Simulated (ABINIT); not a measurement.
# WO3 (Pm-3m): bands and cutoff in G0W0 with ABINIT

Wanted: a converged G0W0 gap of WO3 (Pm-3m), or an estimate of the limit.

Method: LDA and many-body steps on it, plane waves, in ABINIT 10.8.3.

Most raw output is cut from this account.

**1. Set-up**

Symmetry: Pm-3m, No. 221, cubic system. Conventional cell: a = 3.806 Å, b = 3.806 Å, c = 3.806 Å, α = 90.00°, β = 90.00°, γ = 90.00°. Nearest to W lie 6 O at 1.90 Å. Nearest to O lie 2 W at 1.90 Å. Farther neighbours and most contacts between anions are not listed.

The cell and positions are those that the Materials Project relaxed with its own functionals (PBE, PBE+U or r2SCAN), kept fixed. Spin-orbit coupling is left out unless a step names it.

**2. Empty states on the mesh, 4×4×4 mesh, 1025 bands**

This step: ABINIT 10.8.3; DFT, LDA, plane waves, norm-conserving pseudopotentials.

The sums over transitions need many empty states on a uniform mesh; this step solves for them.

Input file run.abi:

```
acell 3*1.0 Angstrom
rprim 
  3.806204750000 0.000000000000 0.000000000000
  0.000000000000 3.806204750000 0.000000000000
  0.000000000000 0.000000000000 3.806204750000
ntypat 2
znucl 74 8
natom 4
typat 1 2 2 2
xred 
  0.000000000000 0.000000000000 0.000000000000
  0.000000000000 0.000000000000 0.500000000000
  0.000000000000 0.500000000000 0.000000000000
  0.500000000000 0.000000000000 0.000000000000
pp_dirpath "pseudos"
pseudos "W.upf, O.upf"
ecut 36
ngkpt 4 4 4
nshiftk 1
shiftk 0 0 0
kptopt 1
chksymbreak 0
irdden 1
istwfk *1
nband 1025
prtvol 0
optdriver 6
gwr_task "HDIAGO"
paral_kgb 0
occopt 1
indata_prefix "in"
outdata_prefix "out"
tmpdata_prefix "tmp"
```

Started as:

```sh
$ OMP_NUM_THREADS=1 mpirun -n 4 abinit run.abi > log
```

It took 2.8 min on 4 MPI ranks of Arm Neoverse V1, shared host; peak memory 3.6 GiB; 11 min of CPU time.

Numbers from this step:

```yaml
gap: 0.5376 eV
k_of_the_valence_top: 0.5, 0.5, 0.5
k_of_the_conduction_bottom: 0, 0, 0
least_direct_gap: 1.602 eV
k_points_computed: 10
lowest_point_of_the_top_converged_band_above_the_valence_top: 386.3913 eV
```

On this mesh the gap is 0.538 eV.

The density comes from a self-consistent run that is not shown.

**3. Screening, 4×4×4 mesh, 141 bands, screening to 125.2 eV**

The RPA dielectric matrix is built and inverted for each q.

This step: RPA screening on LDA, plane waves, norm-conserving pseudopotentials.

run.abi, as its differences from that of step 2:

```diff
@@ -22,10 +22,11 @@
 chksymbreak 0
-irdden 1
 istwfk *1
-nband 1025
-prtvol 0
-optdriver 6
-gwr_task "HDIAGO"
-paral_kgb 0
 occopt 1
+irdwfk 1
+optdriver 3
+nband 141
+ecuteps 4.6
+inclvkb 2
+awtr 1
+symchi 1
 indata_prefix "in"
```

Run time: 68 s. Hardware: 4 MPI ranks; peak memory 1.1 GiB; 4.5 min of CPU time.

This step gave:

```
ε∞ with local fields, on this mesh, along the program's q direction : 16.55
the same without local fields                                       : 17.27
plasma frequency                                                    : 28.29 eV
plane waves in the screening matrix                                 : 179
```

Local fields lower ε∞ by 4 %. On a Γ-centred mesh this coarse the value itself is usually too large, while a short band sum pulls it down.

**4. 141 bands, 125.2 eV**

The self-energy is evaluated for the states that the input lists, and the levels follow from it, in one-shot runs by the linearised quasiparticle equation.

This step: G0W0 on LDA, plane waves, norm-conserving pseudopotentials.

run.abi, as its differences from that of step 3:

```diff
@@ -25,8 +25,21 @@
 irdwfk 1
-optdriver 3
+optdriver 4
 nband 141
+gwcalctyp 0
+ecutsigx 36
+symsigma 1
+nkptgw 4
+kptgw 
+  0.5000000000 0.5000000000 0.5000000000
+  0.0000000000 0.0000000000 0.0000000000
+  0.5000000000 0.0000000000 0.0000000000
+  0.5000000000 0.5000000000 0.0000000000
+bdgw 
+  14 19
+  14 19
+  15 19
+  14 18
 ecuteps 4.6
-inclvkb 2
-awtr 1
-symchi 1
+irdscr 1
+ppmodel 1
 indata_prefix "in"
```

Elapsed: 23 s, on 4 MPI ranks; peak memory 0.96 GiB; 90 s of CPU time.

This step gave:

```yaml
g0w0_gap_on_the_mesh: 1.427 eV
starting_gap_on_the_mesh: 0.5376 eV
k_of_the_valence_top: 0.5, 0.5, 0.5
k_of_the_conduction_bottom: 0, 0, 0
z_at_the_valence_top: 0.745
z_at_the_conduction_bottom: 0.804
least_direct_g0w0_gap_on_the_computed_points: 2.57 eV
```

The gap on the mesh goes from 0.54 eV to 1.43 eV, a correction of +0.89 eV.

**5. Screening, 4×4×4 mesh, 214 bands, screening to 170.3 eV**

This step: RPA screening on LDA, plane waves, norm-conserving pseudopotentials.

run.abi, as its differences from that of step 4:

```diff
@@ -25,21 +25,8 @@
 irdwfk 1
-optdriver 4
-nband 141
-gwcalctyp 0
-ecutsigx 36
-symsigma 1
-nkptgw 4
-kptgw 
-  0.5000000000 0.5000000000 0.5000000000
-  0.0000000000 0.0000000000 0.0000000000
-  0.5000000000 0.0000000000 0.0000000000
-  0.5000000000 0.5000000000 0.0000000000
-bdgw 
-  14 19
-  14 19
-  15 19
-  14 18
-ecuteps 4.6
-irdscr 1
-ppmodel 1
+optdriver 3
+nband 214
+ecuteps 6.26
+inclvkb 2
+awtr 1
+symchi 1
 indata_prefix "in"
```

It took 2.1 min on 4 MPI ranks; peak memory 1.4 GiB.

This step gave:

```
ε∞ with local fields, on this mesh, along the program's q direction : 16.54
the same without local fields                                       : 17.27
plasma frequency                                                    : 28.29 eV
plane waves in the screening matrix                                 : 257
```

**6. 214 bands, 170.3 eV**

This step: G0W0 on LDA, plane waves, norm-conserving pseudopotentials.

run.abi, as its differences from that of step 5:

```diff
@@ -25,8 +25,21 @@
 irdwfk 1
-optdriver 3
+optdriver 4
 nband 214
+gwcalctyp 0
+ecutsigx 36
+symsigma 1
+nkptgw 4
+kptgw 
+  0.5000000000 0.5000000000 0.5000000000
+  0.0000000000 0.0000000000 0.0000000000
+  0.5000000000 0.0000000000 0.0000000000
+  0.5000000000 0.5000000000 0.0000000000
+bdgw 
+  14 19
+  14 19
+  15 19
+  14 18
 ecuteps 6.26
-inclvkb 2
-awtr 1
-symchi 1
+irdscr 1
+ppmodel 1
 indata_prefix "in"
```

It took 57 s on 4 MPI ranks; peak memory 1.3 GiB.

This step gave:

```yaml
g0w0_gap_on_the_mesh: 1.392 eV
starting_gap_on_the_mesh: 0.5376 eV
k_of_the_valence_top: 0.5, 0.5, 0.5
k_of_the_conduction_bottom: 0, 0, 0
z_at_the_valence_top: 0.743
z_at_the_conduction_bottom: 0.802
least_direct_g0w0_gap_on_the_computed_points: 2.54 eV
```

Against G0W0 in ABINIT (4×4×4 mesh, 141 bands, screening to 125.2 eV, Godby-Needs plasmon pole), the gap moves by −0.035 eV.

**7. Screening, 4×4×4 mesh, 318 bands, screening to 225.3 eV**

This step: RPA screening on LDA, plane waves, norm-conserving pseudopotentials.

run.abi, as its differences from that of step 6:

```diff
@@ -25,21 +25,8 @@
 irdwfk 1
-optdriver 4
-nband 214
-gwcalctyp 0
-ecutsigx 36
-symsigma 1
-nkptgw 4
-kptgw 
-  0.5000000000 0.5000000000 0.5000000000
-  0.0000000000 0.0000000000 0.0000000000
-  0.5000000000 0.0000000000 0.0000000000
-  0.5000000000 0.5000000000 0.0000000000
-bdgw 
-  14 19
-  14 19
-  15 19
-  14 18
-ecuteps 6.26
-irdscr 1
-ppmodel 1
+optdriver 3
+nband 318
+ecuteps 8.28
+inclvkb 2
+awtr 1
+symchi 1
 indata_prefix "in"
```

It took 6 min on 4 MPI ranks; peak memory 2.2 GiB; 24 min of CPU time.

This step gave:

```
ε∞ with local fields, on this mesh, along the program's q direction : 16.52
the same without local fields                                       : 17.27
plasma frequency                                                    : 28.29 eV
plane waves in the screening matrix                                 : 437
```

**8. 318 bands, 225.3 eV**

This step: G0W0 on LDA, plane waves, norm-conserving pseudopotentials.

run.abi, as its differences from that of step 7:

```diff
@@ -25,8 +25,21 @@
 irdwfk 1
-optdriver 3
+optdriver 4
 nband 318
+gwcalctyp 0
+ecutsigx 36
+symsigma 1
+nkptgw 4
+kptgw 
+  0.5000000000 0.5000000000 0.5000000000
+  0.0000000000 0.0000000000 0.0000000000
+  0.5000000000 0.0000000000 0.0000000000
+  0.5000000000 0.5000000000 0.0000000000
+bdgw 
+  14 19
+  14 19
+  15 19
+  14 18
 ecuteps 8.28
-inclvkb 2
-awtr 1
-symchi 1
+irdscr 1
+ppmodel 1
 indata_prefix "in"
```

Wall time 3.7 min (4 MPI ranks); peak memory 2.4 GiB.

Numbers from this step:

* G0W0 gap on the mesh: 1.392 eV
* starting gap on the mesh: 0.5376 eV
* k of the valence top: 0.5, 0.5, 0.5
* k of the conduction bottom: 0, 0, 0
* least direct G0W0 gap on the computed points: 2.544 eV

Against G0W0 in ABINIT (4×4×4 mesh, 214 bands, screening to 170.3 eV, Godby-Needs plasmon pole), the gap moves by +0.000 eV.

**9. Screening, 4×4×4 mesh, 481 bands, screening to 300.4 eV**

This step: RPA screening on LDA, plane waves, norm-conserving pseudopotentials.

run.abi, as its differences from that of step 8:

```diff
@@ -25,21 +25,8 @@
 irdwfk 1
-optdriver 4
-nband 318
-gwcalctyp 0
-ecutsigx 36
-symsigma 1
-nkptgw 4
-kptgw 
-  0.5000000000 0.5000000000 0.5000000000
-  0.0000000000 0.0000000000 0.0000000000
-  0.5000000000 0.0000000000 0.0000000000
-  0.5000000000 0.5000000000 0.0000000000
-bdgw 
-  14 19
-  14 19
-  15 19
-  14 18
-ecuteps 8.28
-irdscr 1
-ppmodel 1
+optdriver 3
+nband 481
+ecuteps 11.04
+inclvkb 2
+awtr 1
+symchi 1
 indata_prefix "in"
```

The job ended after 15 min (4 MPI ranks; peak memory 3.1 GiB; 61 min of CPU time).

This step gave:

* ε∞ with local fields, on this mesh, along the program's q direction: 16.52
* the same without local fields: 17.27
* plasma frequency: 28.29 eV
* plane waves in the screening matrix: 619

**10. 481 bands, 300.4 eV**

This step: G0W0 on LDA, plane waves, norm-conserving pseudopotentials.

run.abi, as its differences from that of step 9:

```diff
@@ -25,8 +25,21 @@
 irdwfk 1
-optdriver 3
+optdriver 4
 nband 481
+gwcalctyp 0
+ecutsigx 36
+symsigma 1
+nkptgw 4
+kptgw 
+  0.5000000000 0.5000000000 0.5000000000
+  0.0000000000 0.0000000000 0.0000000000
+  0.5000000000 0.0000000000 0.0000000000
+  0.5000000000 0.5000000000 0.0000000000
+bdgw 
+  14 19
+  14 19
+  15 19
+  14 18
 ecuteps 11.04
-inclvkb 2
-awtr 1
-symchi 1
+irdscr 1
+ppmodel 1
 indata_prefix "in"
```

Wall time 11 min (4 MPI ranks); peak memory 3.6 GiB; 43 min of CPU time.

Numbers from this step:

```yaml
g0w0_gap_on_the_mesh: 1.408 eV
starting_gap_on_the_mesh: 0.5376 eV
k_of_the_valence_top: 0.5, 0.5, 0.5
k_of_the_conduction_bottom: 0, 0, 0
least_direct_g0w0_gap_on_the_computed_points: 2.561 eV
```

Against G0W0 in ABINIT (4×4×4 mesh, 318 bands, screening to 225.3 eV, Godby-Needs plasmon pole), the gap moves by +0.016 eV.

**11. Screening, 4×4×4 mesh, 706 bands, screening to 390.5 eV**

This step: RPA screening on LDA, plane waves, norm-conserving pseudopotentials.

run.abi, as its differences from that of step 10:

```diff
@@ -25,21 +25,8 @@
 irdwfk 1
-optdriver 4
-nband 481
-gwcalctyp 0
-ecutsigx 36
-symsigma 1
-nkptgw 4
-kptgw 
-  0.5000000000 0.5000000000 0.5000000000
-  0.0000000000 0.0000000000 0.0000000000
-  0.5000000000 0.0000000000 0.0000000000
-  0.5000000000 0.5000000000 0.0000000000
-bdgw 
-  14 19
-  14 19
-  15 19
-  14 18
-ecuteps 11.04
-irdscr 1
-ppmodel 1
+optdriver 3
+nband 706
+ecuteps 14.35
+inclvkb 2
+awtr 1
+symchi 1
 indata_prefix "in"
```

The job ended after 39 min (4 MPI ranks; peak memory 5.1 GiB).

This step gave:

```
ε∞ with local fields, on this mesh, along the program's q direction : 16.52
the same without local fields                                       : 17.27
plasma frequency                                                    : 28.29 eV
plane waves in the screening matrix                                 : 949
```

**12. 706 bands, 390.5 eV**

This step: G0W0 on LDA, plane waves, norm-conserving pseudopotentials.

run.abi, as its differences from that of step 11:

```diff
@@ -25,8 +25,21 @@
 irdwfk 1
-optdriver 3
+optdriver 4
 nband 706
+gwcalctyp 0
+ecutsigx 36
+symsigma 1
+nkptgw 4
+kptgw 
+  0.5000000000 0.5000000000 0.5000000000
+  0.0000000000 0.0000000000 0.0000000000
+  0.5000000000 0.0000000000 0.0000000000
+  0.5000000000 0.5000000000 0.0000000000
+bdgw 
+  14 19
+  14 19
+  15 19
+  14 18
 ecuteps 14.35
-inclvkb 2
-awtr 1
-symchi 1
+irdscr 1
+ppmodel 1
 indata_prefix "in"
```

Run time: 36 min. Hardware: 4 MPI ranks; peak memory 6.6 GiB; 2.4 h of CPU time.

This step gave:

| Item | Value |
| --- | --- |
| G0W0 gap on the mesh | 1.422 eV |
| starting gap on the mesh | 0.5376 eV |
| k of the valence top | 0.5, 0.5, 0.5 |
| k of the conduction bottom | 0, 0, 0 |
| least direct G0W0 gap on the computed points | 2.579 eV |

Against G0W0 in ABINIT (4×4×4 mesh, 481 bands, screening to 300.4 eV, Godby-Needs plasmon pole), the gap moves by +0.014 eV.

**13. Side by side**

Times are wall times on 4 MPI ranks of Arm Neoverse V1, shared host, good to a factor of about two. A run's time includes the screening step that it read.

| run | mesh | bands | screening cutoff (eV) | DFT gap (eV) | gap on the mesh (eV) | direct (eV) | ε∞ used | time |
| --- | --- | --- | --- | --- | --- | --- | --- | --- |
| 141 bands, 125.2 eV | 4×4×4 | 141 | 125.2 | 0.538 | 1.427 | 2.570 | 16.55 | 91 s |
| 214 bands, 170.3 eV | 4×4×4 | 214 | 170.3 | 0.538 | 1.392 | 2.540 | 16.54 | 3.1 min |
| 318 bands, 225.3 eV | 4×4×4 | 318 | 225.3 | 0.538 | 1.392 | 2.544 | 16.52 | 9.6 min |
| 481 bands, 300.4 eV | 4×4×4 | 481 | 300.4 | 0.538 | 1.408 | 2.561 | 16.52 | 26 min |
| 706 bands, 390.5 eV | 4×4×4 | 706 | 390.5 | 0.538 | 1.422 | 2.579 | 16.52 | 75 min |

**14. What came out**

```json
{
 "141 bands, 125.2 eV": "1.427 eV",
 "214 bands, 170.3 eV": "1.392 eV",
 "318 bands, 225.3 eV": "1.392 eV",
 "481 bands, 300.4 eV": "1.408 eV",
 "706 bands, 390.5 eV": "1.422 eV",
 "known limits": "not at the basis limit; no spin-orbit coupling; coarse k mesh"
}
```

What this shows: From the first rung to the last the gap moves by −0.01 eV for 50 times the time. The 4×4×4 mesh is coarse for this cell, which bears on the long-range parts of exchange and screening. The many-body steps are scalar-relativistic: spin-orbit coupling is not in them.

[Paths, hosts, dates, memory and timing lines, banners, echoed tables and standing remarks are left out of the program output.]

[Logs are printed without paths, hosts, clocks, repeated set-up lines and the standing remarks that a program may print on its own settings, such as how far it seeks lower states.]

[Runs of the session that timed out or met a known fault of the program may be left out.]

[Hosts, paths, dates, database ids (printed as entryN), source tags and the programs' standing remarks are cut or masked in the printed files.]

[G0W0 gaps are taken among the corrected bands and points alone; a level outside them can change the order at an edge.]

[Where the unnamed code stands beside ABINIT at settings called matched, ABINIT's density can come from a denser mesh and the files from another edition; pairs whose starting gaps differed by over 0.03 eV were left out, so agreement reads better than it is.]
